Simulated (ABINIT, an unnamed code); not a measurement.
Two runs on Sr2H6Os (Fm-3m).

```xyz
9
Lattice="0.0000 3.8123 3.8123 3.8123 0.0000 3.8123 3.8123 3.8123 0.0000" Properties=species:S:1:pos:R:3 pbc="T T T"
Sr    5.7184    5.7184    5.7184
Sr    1.9061    1.9061    1.9061
H     3.8123    3.8123    5.9002
H     3.8123    1.7243    3.8123
H     1.7243    3.8123    3.8123
H     3.8123    3.8123    1.7243
H     3.8123    5.9002    3.8123
H     5.9002    3.8123    3.8123
Os    0.0000    0.0000    0.0000
```

The cell and positions are those that the Materials Project relaxed with its own functionals (PBE, PBE+U or r2SCAN), kept fixed. Spin-orbit coupling is left out unless a run names it.

The first (ABINIT, G0W0 on PBEsol, norm-conserving files, 2×2×2 mesh, 94 bands, screening to 114.3 eV, Godby-Needs plasmon pole) moved the gap on the mesh from 2.32 eV to 3.46 eV.

**Question.** What gap does the second give (ABINIT, G0W0 on PBEsol, norm-conserving files, 2×2×2 mesh, 201 bands, screening to 176.9 eV, Godby-Needs plasmon pole)?

3.51 eV, that is +0.05 eV from the first. More bands and a higher cutoff deepen the correlation part, unequally for the two edges.

In the G0W0 run levels were corrected at 2 k points alone, so a gap called «on the mesh» is the least over those, and an edge elsewhere would be missed.

The 2×2×2 mesh is coarse for this cell, which bears on the long-range parts of exchange and screening.

Measured cost of this study's runs, whether or not they are used above (ABINIT, PBEsol, Sr2H6Os, 9 atoms, cutoff 33 Ha), all on 4 MPI ranks of Arm Neoverse V2, shared host:

| run | k-mesh | bands | screening cutoff | frequencies | wall time |
| --- | --- | --- | --- | --- | --- |
| SCF | 6×6×6 | – | – | – | 41 s |
| states at fixed density | 2×2×2 | 221 | – | – | 61 s |
| screening | 2×2×2 | 94 | 4.2 Ha | plasmon pole | 12 s |
| G0W0 self-energy | 2×2×2 | 94 | 4.2 Ha | plasmon pole | 7.1 s |
| screening | 2×2×2 | 201 | 6.5 Ha | plasmon pole | 34 s |
| G0W0 self-energy | 2×2×2 | 201 | 6.5 Ha | plasmon pole | 29 s |

Each time is that of one step. Some steps read the files of earlier runs, which need not all be listed here.

[Paths, hosts, dates, memory and timing lines, banners, echoed tables and standing remarks are left out of the program output.]

[Logs are printed without paths, hosts, clocks, repeated set-up lines and the standing remarks that a program may print on its own settings, such as how far it seeks lower states.]

[Runs of the session that timed out or met a known fault of the program may be left out.]

[Hosts, paths, dates, database ids (printed as entryN), source tags and the programs' standing remarks are cut or masked in the printed files.]

[G0W0 gaps are taken among the corrected bands and points alone; a level outside them can change the order at an edge.]

[Where the unnamed code stands beside ABINIT at settings called matched, ABINIT's density can come from a denser mesh and the files from another edition; pairs whose starting gaps differed by over 0.03 eV were left out, so agreement reads better than it is.]
